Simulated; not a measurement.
## Na_i (8-fold void) (−1) in a 56-atom cell of Na2WO4 (Fd-3m)

Wanted: the geometry of Na_i (8-fold void) at charge −1 in Na2WO4 (Fd-3m), and the states that it brings. We take a cell of 56 host atoms with 1 Na put in.

Main program and level: unnamed code; plane-wave PAW DFT, PBEsol; relaxation and single points of a defect supercell at fixed charge in a uniform background.

## Step 1: Set-up

The cell holds 57 atoms: 17 Na, 8 W and 32 O. Cell: a = 9.109 Å, b = 9.109 Å, c = 9.109 Å, α = 90.0°, β = 90.0°, γ = 90.0°. It derives from Na2WO4 (space group Fd-3m). Nearest the centre at fractional (0.250, 0.250, 0.250): Na57 at 0.00 Å, Na1 at 1.97 Å, Na13 at 1.97 Å, Na5 at 1.97 Å, Na9 at 1.97 Å, O41 at 2.16 Å, O45 at 2.16 Å, O49 at 2.16 Å. The cell carries charge −1.

Screening for the image-charge correction: ε∞ = 2.87, ε0 = 6.09, from a response run on this crystal (DFPT, PBEsol) at that run's own cell.

The cell's shortest repeat is 9.1 Å.

## Step 2: Geometry, PBEsol

Each atom starts 0.05 Å or so off its site in a random direction: a symmetric start keeps its symmetry, and would miss off-centre moves and Jahn–Teller distortions. Forces are taken at one point at (¼, ¼, ¼). The cell holds 1 electron more than the neutral one, with a uniform background that keeps it neutral on the whole.

A first try with fixed occupations did not converge (60 cycles in all, 91 s). This run has a Fermi–Dirac width of 0.01 eV.

Contents of qm1.relax_smeared/input.yaml:

```yaml
crystal:
  lattice:
    - [9.1091061, 0.0, 0.0]
    - [0.0, 9.1091061, 0.0]
    - [0.0, 0.0, 9.1091061]
  atoms:
    - { symbol: Na, position: [0.125, 0.375, 0.375] }
    - { symbol: Na, position: [0.125, 0.875, 0.875] }
    - { symbol: Na, position: [0.625, 0.375, 0.875] }
    - { symbol: Na, position: [0.625, 0.875, 0.375] }
    - { symbol: Na, position: [0.375, 0.125, 0.375] }
    - { symbol: Na, position: [0.375, 0.625, 0.875] }
    - { symbol: Na, position: [0.875, 0.125, 0.875] }
    - { symbol: Na, position: [0.875, 0.625, 0.375] }
    - { symbol: Na, position: [0.375, 0.375, 0.125] }
    - { symbol: Na, position: [0.375, 0.875, 0.625] }
    - { symbol: Na, position: [0.875, 0.375, 0.625] }
    - { symbol: Na, position: [0.875, 0.875, 0.125] }
    - { symbol: Na, position: [0.125, 0.125, 0.125] }
    - { symbol: Na, position: [0.125, 0.625, 0.625] }
    - { symbol: Na, position: [0.625, 0.125, 0.625] }
    - { symbol: Na, position: [0.625, 0.625, 0.125] }
    - { symbol: W, position: [0.25, 0.25, 0.75] }
    - { symbol: W, position: [0.25, 0.75, 0.25] }
    - { symbol: W, position: [0.75, 0.25, 0.25] }
    - { symbol: W, position: [0.75, 0.75, 0.75] }
    - { symbol: W, position: [0.0, 0.0, 0.5] }
    - { symbol: W, position: [0.0, 0.5, 0.0] }
    - { symbol: W, position: [0.5, 0.0, 0.0] }
    - { symbol: W, position: [0.5, 0.5, 0.5] }
    - { symbol: O, position: [0.36328797, 0.13671203, 0.63671203] }
    - { symbol: O, position: [0.36328797, 0.63671203, 0.13671203] }
    - { symbol: O, position: [0.86328797, 0.13671203, 0.13671203] }
    - { symbol: O, position: [0.86328797, 0.63671203, 0.63671203] }
    - { symbol: O, position: [0.13671203, 0.36328797, 0.63671203] }
    - { symbol: O, position: [0.13671203, 0.86328797, 0.13671203] }
    - { symbol: O, position: [0.63671203, 0.36328797, 0.13671203] }
    - { symbol: O, position: [0.63671203, 0.86328797, 0.63671203] }
    - { symbol: O, position: [0.13671203, 0.13671203, 0.86328797] }
    - { symbol: O, position: [0.13671203, 0.63671203, 0.36328797] }
    - { symbol: O, position: [0.63671203, 0.13671203, 0.36328797] }
    - { symbol: O, position: [0.63671203, 0.63671203, 0.86328797] }
    - { symbol: O, position: [0.36328797, 0.36328797, 0.86328797] }
    - { symbol: O, position: [0.36328797, 0.86328797, 0.36328797] }
    - { symbol: O, position: [0.86328797, 0.36328797, 0.36328797] }
    - { symbol: O, position: [0.86328797, 0.86328797, 0.86328797] }
    - { symbol: O, position: [0.38671203, 0.11328797, 0.11328797] }
    - { symbol: O, position: [0.38671203, 0.61328797, 0.61328797] }
    - { symbol: O, position: [0.88671203, 0.11328797, 0.61328797] }
    - { symbol: O, position: [0.88671203, 0.61328797, 0.11328797] }
    - { symbol: O, position: [0.11328797, 0.38671203, 0.11328797] }
    - { symbol: O, position: [0.11328797, 0.88671203, 0.61328797] }
    - { symbol: O, position: [0.61328797, 0.38671203, 0.61328797] }
    - { symbol: O, position: [0.61328797, 0.88671203, 0.11328797] }
    - { symbol: O, position: [0.11328797, 0.11328797, 0.38671203] }
    - { symbol: O, position: [0.11328797, 0.61328797, 0.88671203] }
    - { symbol: O, position: [0.61328797, 0.11328797, 0.88671203] }
    - { symbol: O, position: [0.61328797, 0.61328797, 0.38671203] }
    - { symbol: O, position: [0.38671203, 0.38671203, 0.38671203] }
    - { symbol: O, position: [0.38671203, 0.88671203, 0.88671203] }
    - { symbol: O, position: [0.88671203, 0.38671203, 0.88671203] }
    - { symbol: O, position: [0.88671203, 0.88671203, 0.38671203] }
  supercell: [1, 1, 1]
  defects: [{ interstitial: { symbol: Na, position: [0.25, 0.25, 0.25] } }]
total_charge: -1
basis:
  ecutwfc: 420
  xc_grid: 2
hamiltonian:
  xc: pbesol
kpoints:
  mp_grid: { grid: [1, 1, 1], shift: [0.25, 0.25, 0.25] }
scf:
  occupations: { method: fermi_dirac, width: 0.01 }
  max_iter: 60
output:
  forces: true
  charged_corrections: { epsilon: 2.87, static_epsilon: 6.09 }
relax:
  f_tol: 0.02
  max_steps: 80
  random_displacement: { amplitude: 0.05, seed: 763 }
checkpoint:
  write: "../qm1.relax_smeared.run"
  compress: false
  write_wavefunctions: true
  write_every: 100000
```

Command:

```
$ dft run input.yaml --threads 4 --pin off --max-ram 7536MiB --backend cpu --events-out ev --progress --plain --runs-dir out
```

Numbers of over 12 decimals in the logs are rounded to 6 here.

What it wrote:

```text
[... repeated set-up lines and file paths are left out, and long positions are rounded to six places ...]
Engine: dft, aarch64-unknown-linux-gnu
Pseudopotentials: kind: paw
Pseudopotential: Na, paw, valence charge 9, recommended cutoff 420 eV (normal), Na.paw
Pseudopotential: W, paw, valence charge 14, recommended cutoff 420 eV (normal), W.paw
Pseudopotential: O, paw, valence charge 6, recommended cutoff 420 eV (normal), O.paw
Functional definition: PBEsol
  exchange = pbesol_x
  correlation = pbesol_c
Crystal: 57 atoms, lattice volume = 755.835 Å³
Basis set: ecut = 420 eV, 14771 PW (Γ), exchange–correlation on 128×128×128 points (8 copies of the dense FFT grid, shifted against one another)
Bands: 286, of which v1, the nominal top of the filled ones, is band 229 counted from 1 (228 counted from 0)
Symmetry: 1 space group operations
k-points: 1
Non-local potential: Na, projectors of the file, l = 0: 3, l = 1: 2, l = 2: 1
Non-local potential: W, projectors of the file, l = 0: 3, l = 1: 2, l = 2: 2, l = 3: 1
Non-local potential: O, projectors of the file, l = 0: 2, l = 1: 2, l = 2: 1
PAW form: soft (Blöchl's): semilocal exchange-correlation on the pseudo side does not see the compensation charge
PAW frozen core: Na, regenerated for the run's functional, and the local potential with it (the file was generated under x = pbe(κ = 0.804, μ = 0.219515), c = pbe(β = 0.066725))
PAW frozen core: W, regenerated for the run's functional, and the local potential with it (the file was generated under x = pbe(κ = 0.804, μ = 0.219515), c = pbe(β = 0.066725))
PAW frozen core: O, regenerated for the run's functional, and the local potential with it (the file was generated under x = pbe(κ = 0.804, μ = 0.219515), c = pbe(β = 0.066725))
PAW one-centre angular grid: Na, 110 points (default); XC on 64 Gauss nodes
PAW one-centre angular grid: W, 590 points (default); XC on 64 Gauss nodes
PAW one-centre angular grid: O, 110 points (default); XC on 64 Gauss nodes
Initial density: superposition of atomic densities (neutral atoms scaled as one to the charged cell's electrons: chi_scale 0, normalization atom), corrected by the library's trained network
Initial wavefunctions: pseudopotential atomic-orbital guess
Functional: x = pbesol(κ = 0.804, μ = 0.123457), c = pbesol(β = 0.046)
SCF iter   1: F=—  HF=-130155.959653 eV  |F-HF|=—  |Δ(HF+E_count)|=         —  Δρ=9.77e-1  dr2=4.36e4  ethr=1.77e-3  ⟨swp⟩=28.0  Hψ=4045  notcnv=0  defer=45
preconditioner: auto → LDOS  [insulator: Δε(μ)=0.086 eV  Ē_g=16.859 eV  σ=0.010 eV  W_gap=0.97  n_scr=202 (ndim 8)  ℏωp=24.1 eV  f_vac=0.165  D(μ)=5.34/eV (n_scr^D=18)  ε∞_Penn≈3.0  β→1.0]
SCF iter   2: F=—  HF=-149727.682461 eV  |F-HF|=—  |Δ(HF+E_count)|=    1.96e4  Δρ=1.80e0  dr2=9.45e4  ethr=1.77e-3  ⟨swp⟩=46.0  Hψ=9444  notcnv=16  defer=56
SCF iter   3: F=—  HF=-134259.666175 eV  |F-HF|=—  |Δ(HF+E_count)|=    1.55e4  Δρ=1.17e0  dr2=3.60e4  ethr=1.77e-3  ⟨swp⟩=30.0  Hψ=7676  notcnv=0  defer=57
SCF iter   4: F=—  HF=-127055.367977 eV  |F-HF|=—  |Δ(HF+E_count)|=    7.20e3  Δρ=7.00e-1  dr2=1.25e4  ethr=1.77e-3  ⟨swp⟩=24.0  Hψ=6067  notcnv=0  defer=55
SCF iter   5: F=—  HF=-125589.676079 eV  |F-HF|=—  |Δ(HF+E_count)|=    1.47e3  Δρ=4.01e-1  dr2=2.26e3  ethr=1.77e-3  ⟨swp⟩=27.0  Hψ=5064  notcnv=0  defer=49
SCF iter   6: F=—  HF=-125333.332206 eV  |F-HF|=—  |Δ(HF+E_count)|=    2.56e2  Δρ=2.78e-1  dr2=5.87e2  ethr=1.77e-3  ⟨swp⟩=16.0  Hψ=1915  notcnv=0  defer=54
SCF iter   7: F=—  HF=-125216.767788 eV  |F-HF|=—  |Δ(HF+E_count)|=    1.17e2  Δρ=1.57e-1  dr2=4.43e2  ethr=1.77e-3  ⟨swp⟩=14.0  Hψ=1525  notcnv=0  defer=54
SCF iter   8: F=—  HF=-125146.324030 eV  |F-HF|=—  |Δ(HF+E_count)|=    7.04e1  Δρ=1.29e-1  dr2=2.24e2  ethr=1.77e-3  ⟨swp⟩=16.0  Hψ=1877  notcnv=0  defer=53
SCF iter   9: F=—  HF=-125123.583957 eV  |F-HF|=—  |Δ(HF+E_count)|=    2.27e1  Δρ=6.10e-2  dr2=5.00e1  ethr=1.77e-3  ⟨swp⟩=29.0  Hψ=2520  notcnv=0  defer=47
SCF iter  10: F=—  HF=-125118.406366 eV  |F-HF|=—  |Δ(HF+E_count)|=    5.18e0  Δρ=5.09e-2  dr2=3.64e1  ethr=1.77e-3  ⟨swp⟩=22.0  Hψ=1424  notcnv=0  defer=50
SCF iter  11: F=—  HF=-125115.572345 eV  |F-HF|=—  |Δ(HF+E_count)|=    2.83e0  Δρ=4.03e-2  dr2=2.33e1  ethr=1.77e-3  ⟨swp⟩=9.0  Hψ=613  notcnv=0  defer=52
SCF iter  12: F=—  HF=-125115.071825 eV  |F-HF|=—  |Δ(HF+E_count)|=   5.01e-1  Δρ=3.47e-2  dr2=2.18e1  ethr=1.77e-3  ⟨swp⟩=12.0  Hψ=1595  notcnv=0  defer=54
SCF iter  13: F=—  HF=-125113.585423 eV  |F-HF|=—  |Δ(HF+E_count)|=    1.49e0  Δρ=3.06e-2  dr2=1.80e1  ethr=1.77e-3  ⟨swp⟩=8.0  Hψ=477  notcnv=0  defer=56
SCF iter  14: F=—  HF=-125112.920626 eV  |F-HF|=—  |Δ(HF+E_count)|=   6.65e-1  Δρ=3.00e-2  dr2=1.50e1  ethr=1.77e-3  ⟨swp⟩=7.0  Hψ=431  notcnv=0  defer=56
SCF iter  15: F=—  HF=-125113.008292 eV  |F-HF|=—  |Δ(HF+E_count)|=   8.77e-2  Δρ=2.52e-2  dr2=1.22e1  ethr=1.77e-3  ⟨swp⟩=6.0  Hψ=769  notcnv=0  defer=56
SCF iter  16: F=—  HF=-125113.032244 eV  |F-HF|=—  |Δ(HF+E_count)|=   2.40e-2  Δρ=2.78e-2  dr2=1.43e1  ethr=1.77e-3  ⟨swp⟩=27.0  Hψ=1893  notcnv=0  defer=46
SCF iter  17: F=—  HF=-125112.414112 eV  |F-HF|=—  |Δ(HF+E_count)|=   6.18e-1  Δρ=1.88e-2  dr2=7.65e0  ethr=1.77e-3  ⟨swp⟩=7.0  Hψ=314  notcnv=0  defer=49
SCF iter  18: F=—  HF=-125112.883418 eV  |F-HF|=—  |Δ(HF+E_count)|=   4.69e-1  Δρ=2.37e-2  dr2=1.25e1  ethr=1.67e-3  ⟨swp⟩=8.0  Hψ=425  notcnv=0  defer=48
SCF iter  19: F=—  HF=-125112.442977 eV  |F-HF|=—  |Δ(HF+E_count)|=   4.40e-1  Δρ=1.79e-2  dr2=7.10e0  ethr=1.67e-3  ⟨swp⟩=4.0  Hψ=371  notcnv=0  defer=50
SCF iter  20: F=—  HF=-125112.400879 eV  |F-HF|=—  |Δ(HF+E_count)|=   4.21e-2  Δρ=1.98e-2  dr2=9.78e0  ethr=1.55e-3  ⟨swp⟩=4.0  Hψ=283  notcnv=0  defer=51
SCF iter  21: F=—  HF=-125112.124801 eV  |F-HF|=—  |Δ(HF+E_count)|=   2.76e-1  Δρ=9.46e-3  dr2=1.69e0  ethr=1.55e-3  ⟨swp⟩=4.0  Hψ=359  notcnv=0  defer=51
SCF iter  22: F=—  HF=-125112.087160 eV  |F-HF|=—  |Δ(HF+E_count)|=   3.76e-2  Δρ=7.26e-3  dr2=9.45e-1  ethr=3.69e-4  ⟨swp⟩=12.0  Hψ=644  notcnv=0  defer=50
SCF iter  23: F=—  HF=-125112.030283 eV  |F-HF|=—  |Δ(HF+E_count)|=   5.69e-2  Δρ=4.88e-3  dr2=3.89e-1  ethr=2.06e-4  ⟨swp⟩=4.0  Hψ=362  notcnv=0  defer=53
SCF iter  24: F=—  HF=-125112.014472 eV  |F-HF|=—  |Δ(HF+E_count)|=   1.58e-2  Δρ=3.10e-3  dr2=1.17e-1  ethr=8.49e-5  ⟨swp⟩=8.0  Hψ=413  notcnv=0  defer=52
SCF iter  25: F=—  HF=-125112.010620 eV  |F-HF|=—  |Δ(HF+E_count)|=   3.85e-3  Δρ=2.13e-3  dr2=5.58e-2  ethr=2.55e-5  ⟨swp⟩=8.0  Hψ=332  notcnv=0  defer=49
SCF iter  26: F=—  HF=-125112.013050 eV  |F-HF|=—  |Δ(HF+E_count)|=   2.43e-3  Δρ=2.37e-3  dr2=1.14e-1  ethr=1.22e-5  ⟨swp⟩=4.0  Hψ=371  notcnv=0  defer=52
[...]
relax step  23: F+E_penalty+E_count = -125116.41749841 eV  Δ(F+E_penalty+E_count) = -1.016e-1 eV  max|allowed force component| = 4.460e-1 eV/Å  Δτ_max = 0.1886 Å  (7 SCF iters, dr2 threshold 1.00e-4 eV, accepted)
relax step  24: F+E_penalty+E_count = -125116.54275642 eV  Δ(F+E_penalty+E_count) = -1.253e-1 eV  max|allowed force component| = 3.845e-1 eV/Å  Δτ_max = 0.1970 Å  (6 SCF iters, dr2 threshold 8.24e-5 eV, accepted)
relax step  25: F+E_penalty+E_count = -125116.67795415 eV  Δ(F+E_penalty+E_count) = -1.352e-1 eV  max|allowed force component| = 4.132e-1 eV/Å  Δτ_max = 0.1972 Å  (7 SCF iters, dr2 threshold 6.12e-5 eV, accepted)
relax step  26: F+E_penalty+E_count = -125116.82042311 eV  Δ(F+E_penalty+E_count) = -1.425e-1 eV  max|allowed force component| = 3.786e-1 eV/Å  Δτ_max = 0.1945 Å  (6 SCF iters, dr2 threshold 1.00e-4 eV, accepted)
relax step  27: F+E_penalty+E_count = -125116.95710977 eV  Δ(F+E_penalty+E_count) = -1.367e-1 eV  max|allowed force component| = 2.814e-1 eV/Å  Δτ_max = 0.1950 Å  (6 SCF iters, dr2 threshold 1.00e-4 eV, accepted)
relax step  28: F+E_penalty+E_count = -125117.10142744 eV  Δ(F+E_penalty+E_count) = -1.443e-1 eV  max|allowed force component| = 2.372e-1 eV/Å  Δτ_max = 0.2000 Å  (7 SCF iters, dr2 threshold 4.38e-5 eV, accepted)
relax step  29: F+E_penalty+E_count = -125117.20282568 eV  Δ(F+E_penalty+E_count) = -1.014e-1 eV  max|allowed force component| = 1.954e-1 eV/Å  Δτ_max = 0.1953 Å  (7 SCF iters, dr2 threshold 3.11e-5 eV, accepted)
relax step  30: F+E_penalty+E_count = -125117.27431309 eV  Δ(F+E_penalty+E_count) = -7.149e-2 eV  max|allowed force component| = 2.281e-1 eV/Å  Δτ_max = 0.2000 Å  (7 SCF iters, dr2 threshold 2.59e-5 eV, accepted)
relax step  31: F+E_penalty+E_count = -125117.30466020 eV  Δ(F+E_penalty+E_count) = -3.035e-2 eV  max|allowed force component| = 1.726e-1 eV/Å  Δτ_max = 0.1950 Å  (7 SCF iters, dr2 threshold 3.53e-5 eV, accepted)
relax step  32: F+E_penalty+E_count = -125117.26524084 eV  Δ(F+E_penalty+E_count) = +3.942e-2 eV  max|allowed force component| = 6.125e-1 eV/Å  Δτ_max = 0.2000 Å  (8 SCF iters, dr2 threshold 1.71e-5 eV, rejected (line search))
relax step  33: F+E_penalty+E_count = -125117.32092984 eV  Δ(F+E_penalty+E_count) = -1.627e-2 eV  max|allowed force component| = 1.223e-1 eV/Å  Δτ_max = 0.0914 Å  (10 SCF iters, accepted)
relax step  34: F+E_penalty+E_count = -125117.32312159 eV  Δ(F+E_penalty+E_count) = -2.192e-3 eV  max|allowed force component| = 5.738e-2 eV/Å  Δτ_max = 0.0161 Å  (6 SCF iters, dr2 threshold 7.51e-6 eV, accepted)
relax step  35: F+E_penalty+E_count = -125117.32412850 eV  Δ(F+E_penalty+E_count) = -1.007e-3 eV  max|allowed force component| = 1.659e-2 eV/Å  Δτ_max = 0.0132 Å  (7 SCF iters, dr2 threshold 7.24e-7 eV, accepted)
iter 1 solved again at ethr=2.38e-10 eV; its pass at ethr=3.10e-3 eV (dr2=1.09e-6 eV) is discarded
SCF iter   1: F=—  HF=-125117.324626 eV  |F-HF|=—  |Δ(HF+E_count)|=         —  Δρ=1.67e-5  dr2=1.13e-6  ethr=2.38e-10  ⟨swp⟩=3.0  Hψ=965  notcnv=0  defer=44
SCF iter   2: F=—  HF=-125117.324128 eV  |F-HF|=—  |Δ(HF+E_count)|=   4.97e-4  Δρ=9.46e-6  dr2=3.97e-7  ethr=2.38e-10  ⟨swp⟩=3.0  Hψ=633  notcnv=0  defer=44
SCF iter   3: F=—  HF=-125117.324128 eV  |F-HF|=—  |Δ(HF+E_count)|=   4.97e-8  Δρ=5.27e-6  dr2=1.33e-7  ethr=8.67e-11  ⟨swp⟩=2.0  Hψ=413  notcnv=0  defer=44
SCF iter   4: F=-125117.324129 eV  HF=-125117.324128 eV  |F-HF|=2.61e-8  |Δ(HF+E_count)|=   6.34e-8  Δρ=3.49e-6  dr2=6.23e-8  ethr=2.18e-11  ⟨swp⟩=3.0  Hψ=737  notcnv=0
SCF 36 converged in 4 iterations: F = -125117.324129 eV  dr2 = 6.23e-8
relax step  36: F+E_penalty+E_count = -125117.32412851 eV  Δ(F+E_penalty+E_count) = -1.100e-8 eV  max|allowed force component| = 1.654e-2 eV/Å  Δτ_max = 0.0000 Å  (4 SCF iters, accepted)
NSCF: frozen V_eff on 1 k-points
the band table was solved once a step of the walk had ended and its energy, with any forces and stress, was formed, with the checks that follow a solve (973 applications of the Hamiltonian). They found nothing against the state; [...]
SCF converged after 4 iterations
Free energy (F): -125117.324129 eV
Harris-Foulkes:  -125117.324128 eV  (|F-HF|=2.61e-8)
Internal energy: -125117.324129 eV  (E = F + TS)
E sigma→0 (E₀):  -125117.324129 eV
Fermi energy:    9.129246 eV
--- Per-component energies (eV) ---
  E_band       = -5865.251341
  E_kinetic    = 11236.997456
  E_local      = -41161.876820  (includes V_loc(G=0)·N_el)
  E_nonlocal   = 3541.609190
  E_hartree    = 14531.897899
  E_xc         = -5101.647987
  E_vxc        = -5736.871202  (∫ρ·V_xc dr)
  E_paw        = -76665.559069  (= ΣΔE_a)
  E_vpaw       = -2808.984609  (= ΣTr[D̂ρ^β])
  E_aug_tail   = 0.077688  (compensation charges beyond the density's cutoff)
  E_ewald      = -31502.655830
  E_core_change = 3.833345  (= ΣΔE_core)
  E_smearing   = -0.000000  (= −TS)
  E_closure    = -0.000000  (closes the sum)
  E_deformation_potential = -14.543803  (in the stress; not in F)
  Σ components = -125117.324129   (vs F -125117.324129, Δ=0.00e0)
--- Forces (eV/Å), atoms counted from 1 ---
  atom   1  Na    -0.00729384     0.00162452     0.00057621
  atom   2  Na    -0.00518329     0.00596641     0.00554743
  [... 2 atoms left out ...]
  atom   5  Na     0.00169131    -0.00733183     0.00067347
  [... 3 atoms left out ...]
  atom   9  Na     0.00646878     0.00723938     0.00140840
  [... 3 atoms left out ...]
  atom  13  Na    -0.01171005    -0.01165728    -0.00421158
  [... 11 atoms left out ...]
  atom  25  O     -0.00639819     0.00192698     0.00216940
  [... 15 atoms left out ...]
  atom  41  O     -0.01140869     0.00814871     0.00849802
  [... 3 atoms left out ...]
  atom  45  O      0.00793054    -0.01126260     0.00824969
  [... 3 atoms left out ...]
  atom  49  O     -0.00108808    -0.00106668     0.01075610
  [... 3 atoms left out ...]
  atom  53  O      0.00244622     0.00244653    -0.01294672
  [... 3 atoms left out ...]
  atom  57  Na     0.00125087     0.00040753     0.01488392
  max |Σ_I F_I| component: 1.47e-4 eV/Å
--- Charged-cell corrections in eV (Makov–Payne, q = -1.000 e, ε = 6.090) ---
  F (periodic)     = -125117.324129  (uncorrected; the corrections below are reported, never added to it)
  E_corr1          = +0.368242  (monopole, q²α_M/2εL)
  F Makov-Payne    = -125116.955886  (F + E_corr1; no measured alignment; for a localised charge, not one spread in a band: unchecked)
  no potential alignment in this run, which stands beside a crystal: run the host's input off dft write-host-input, and read the two finished runs by dft place-levels (neither reads a slab, a wire or a sheet, whose cell leaves a vacuum)
--- Band table (eV) ---
  k-point 0: bands = ["-68.5582", "-68.5571", "-68.4981", "-68.4976", [... 278 left out ...] "14.7073", "14.7793", "14.8875", "14.9317"]
--- Relaxed structure (36 steps of the walk, 33 accepted, 0 SCFs on fresh bases) ---
  F+E_penalty+E_count = -125117.32412851 eV   max|allowed force component| = 1.654e-2 eV/Å
  atoms:
    - { symbol: Na, position: [0.113405, 0.361757, 0.390393] }
    - { symbol: Na, position: [0.124807, 0.877450, 0.866005] }
    [... 2 atoms left out ...]
    - { symbol: Na, position: [0.361686, 0.113513, 0.390386] }
    [... 3 atoms left out ...]
    - { symbol: Na, position: [0.337861, 0.337188, -0.004026] }
    [... 3 atoms left out ...]
    - { symbol: Na, position: [0.122025, 0.122168, 0.113466] }
    [... 11 atoms left out ...]
    - { symbol: O, position: [0.377781, 0.112257, 0.648204] }
    [... 15 atoms left out ...]
    - { symbol: O, position: [0.386337, 0.123161, 0.118450] }
    [... 3 atoms left out ...]
    - { symbol: O, position: [0.123689, 0.386416, 0.118398] }
    [... 3 atoms left out ...]
    - { symbol: O, position: [0.101954, 0.102095, 0.369684] }
    [... 3 atoms left out ...]
    - { symbol: O, position: [0.357169, 0.357189, 0.457106] }
    [... 3 atoms left out ...]
    - { symbol: Na, position: [0.431815, 0.432427, 0.249750] }
```

Elapsed: 8.3 min, on 4 threads of Arm Neoverse V1, shared host; peak memory 1.5 GiB; 32 min of CPU time.

The steps of the relaxation (22 of 36):

| step | energy less that of the first step (eV) | largest force component (eV/Å) |
| --- | --- | --- |
| 1 | 0.0000 | 5.8045 |
| 3 | -3.4196 | 0.3941 |
| 4 | -3.5159 | 0.3379 |
| 6 | -3.4505 | 0.4411 |
| 8 | -3.6203 | 0.2767 |
| 9 | -3.6666 | 0.0499 |
| 11 | -3.6967 | 0.1386 |
| 13 | -3.7968 | 0.8816 |
| 14 | -3.9845 | 0.3114 |
| 16 | -4.0971 | 0.2045 |
| 18 | -4.1424 | 0.1012 |
| 19 | -4.1521 | 0.0918 |
| 21 | -4.2352 | 0.6732 |
| 23 | -4.4016 | 0.4460 |
| 24 | -4.5269 | 0.3845 |
| 26 | -4.8046 | 0.3786 |
| 28 | -5.0856 | 0.2372 |
| 29 | -5.1870 | 0.1954 |
| 31 | -5.2888 | 0.1726 |
| 33 | -5.3051 | 0.1223 |
| 34 | -5.3073 | 0.0574 |
| 36 | -5.3083 | 0.0165 |

Relaxation steps 6, 8, 32 were tried and not accepted.

The atoms that moved most (Å, from the sites as typed, ahead of the random displacement, the mean shift of all atoms taken out):

| atom | dx | dy | dz | length |
| --- | --- | --- | --- | --- |
| Na57 | 1.656 | 1.661 | 0.001 | 2.345 |
| Na9 | -0.339 | -0.345 | -1.172 | 1.268 |
| O37 | 0.282 | 0.281 | -0.903 | 0.987 |
| O53 | -0.270 | -0.270 | 0.645 | 0.749 |
| W24 | -0.207 | -0.207 | 0.559 | 0.631 |
| O52 | -0.348 | -0.348 | 0.216 | 0.538 |
| W17 | -0.097 | -0.097 | -0.281 | 0.313 |
| O29 | -0.223 | 0.132 | 0.108 | 0.281 |

The largest force component ends at 0.0165 eV/Å, within the tolerance of 0.02 eV/Å. The energy fell by 5.31 eV, counted from the randomly displaced start.

Neighbours of Na57 at the end:

| atom | distance (Å) |
| --- | --- |
| O53 | 2.121 |
| O26 | 2.197 |
| O31 | 2.198 |
| O52 | 2.351 |
| Na9 | 2.613 |
| Na16 | 2.827 |
| W24 | 2.894 |
| O45 | 3.080 |
| O41 | 3.088 |

(Continued in part 2 of 2.)

[Logs are printed without paths, hosts, clocks, repeated set-up lines and the standing remarks that a program may print on its own settings, such as how far it seeks lower states.]

[Hosts, paths, dates, database ids (printed as entryN), source tags and the programs' standing remarks are cut or masked in the printed files.]

[A defect's name tells the site on which it was built; relaxed atoms can leave that site.]

[For some hosts the program warned that the k-mesh of the response run may be too coarse for force constants and the static dielectric constant; such warnings are not shown here.]
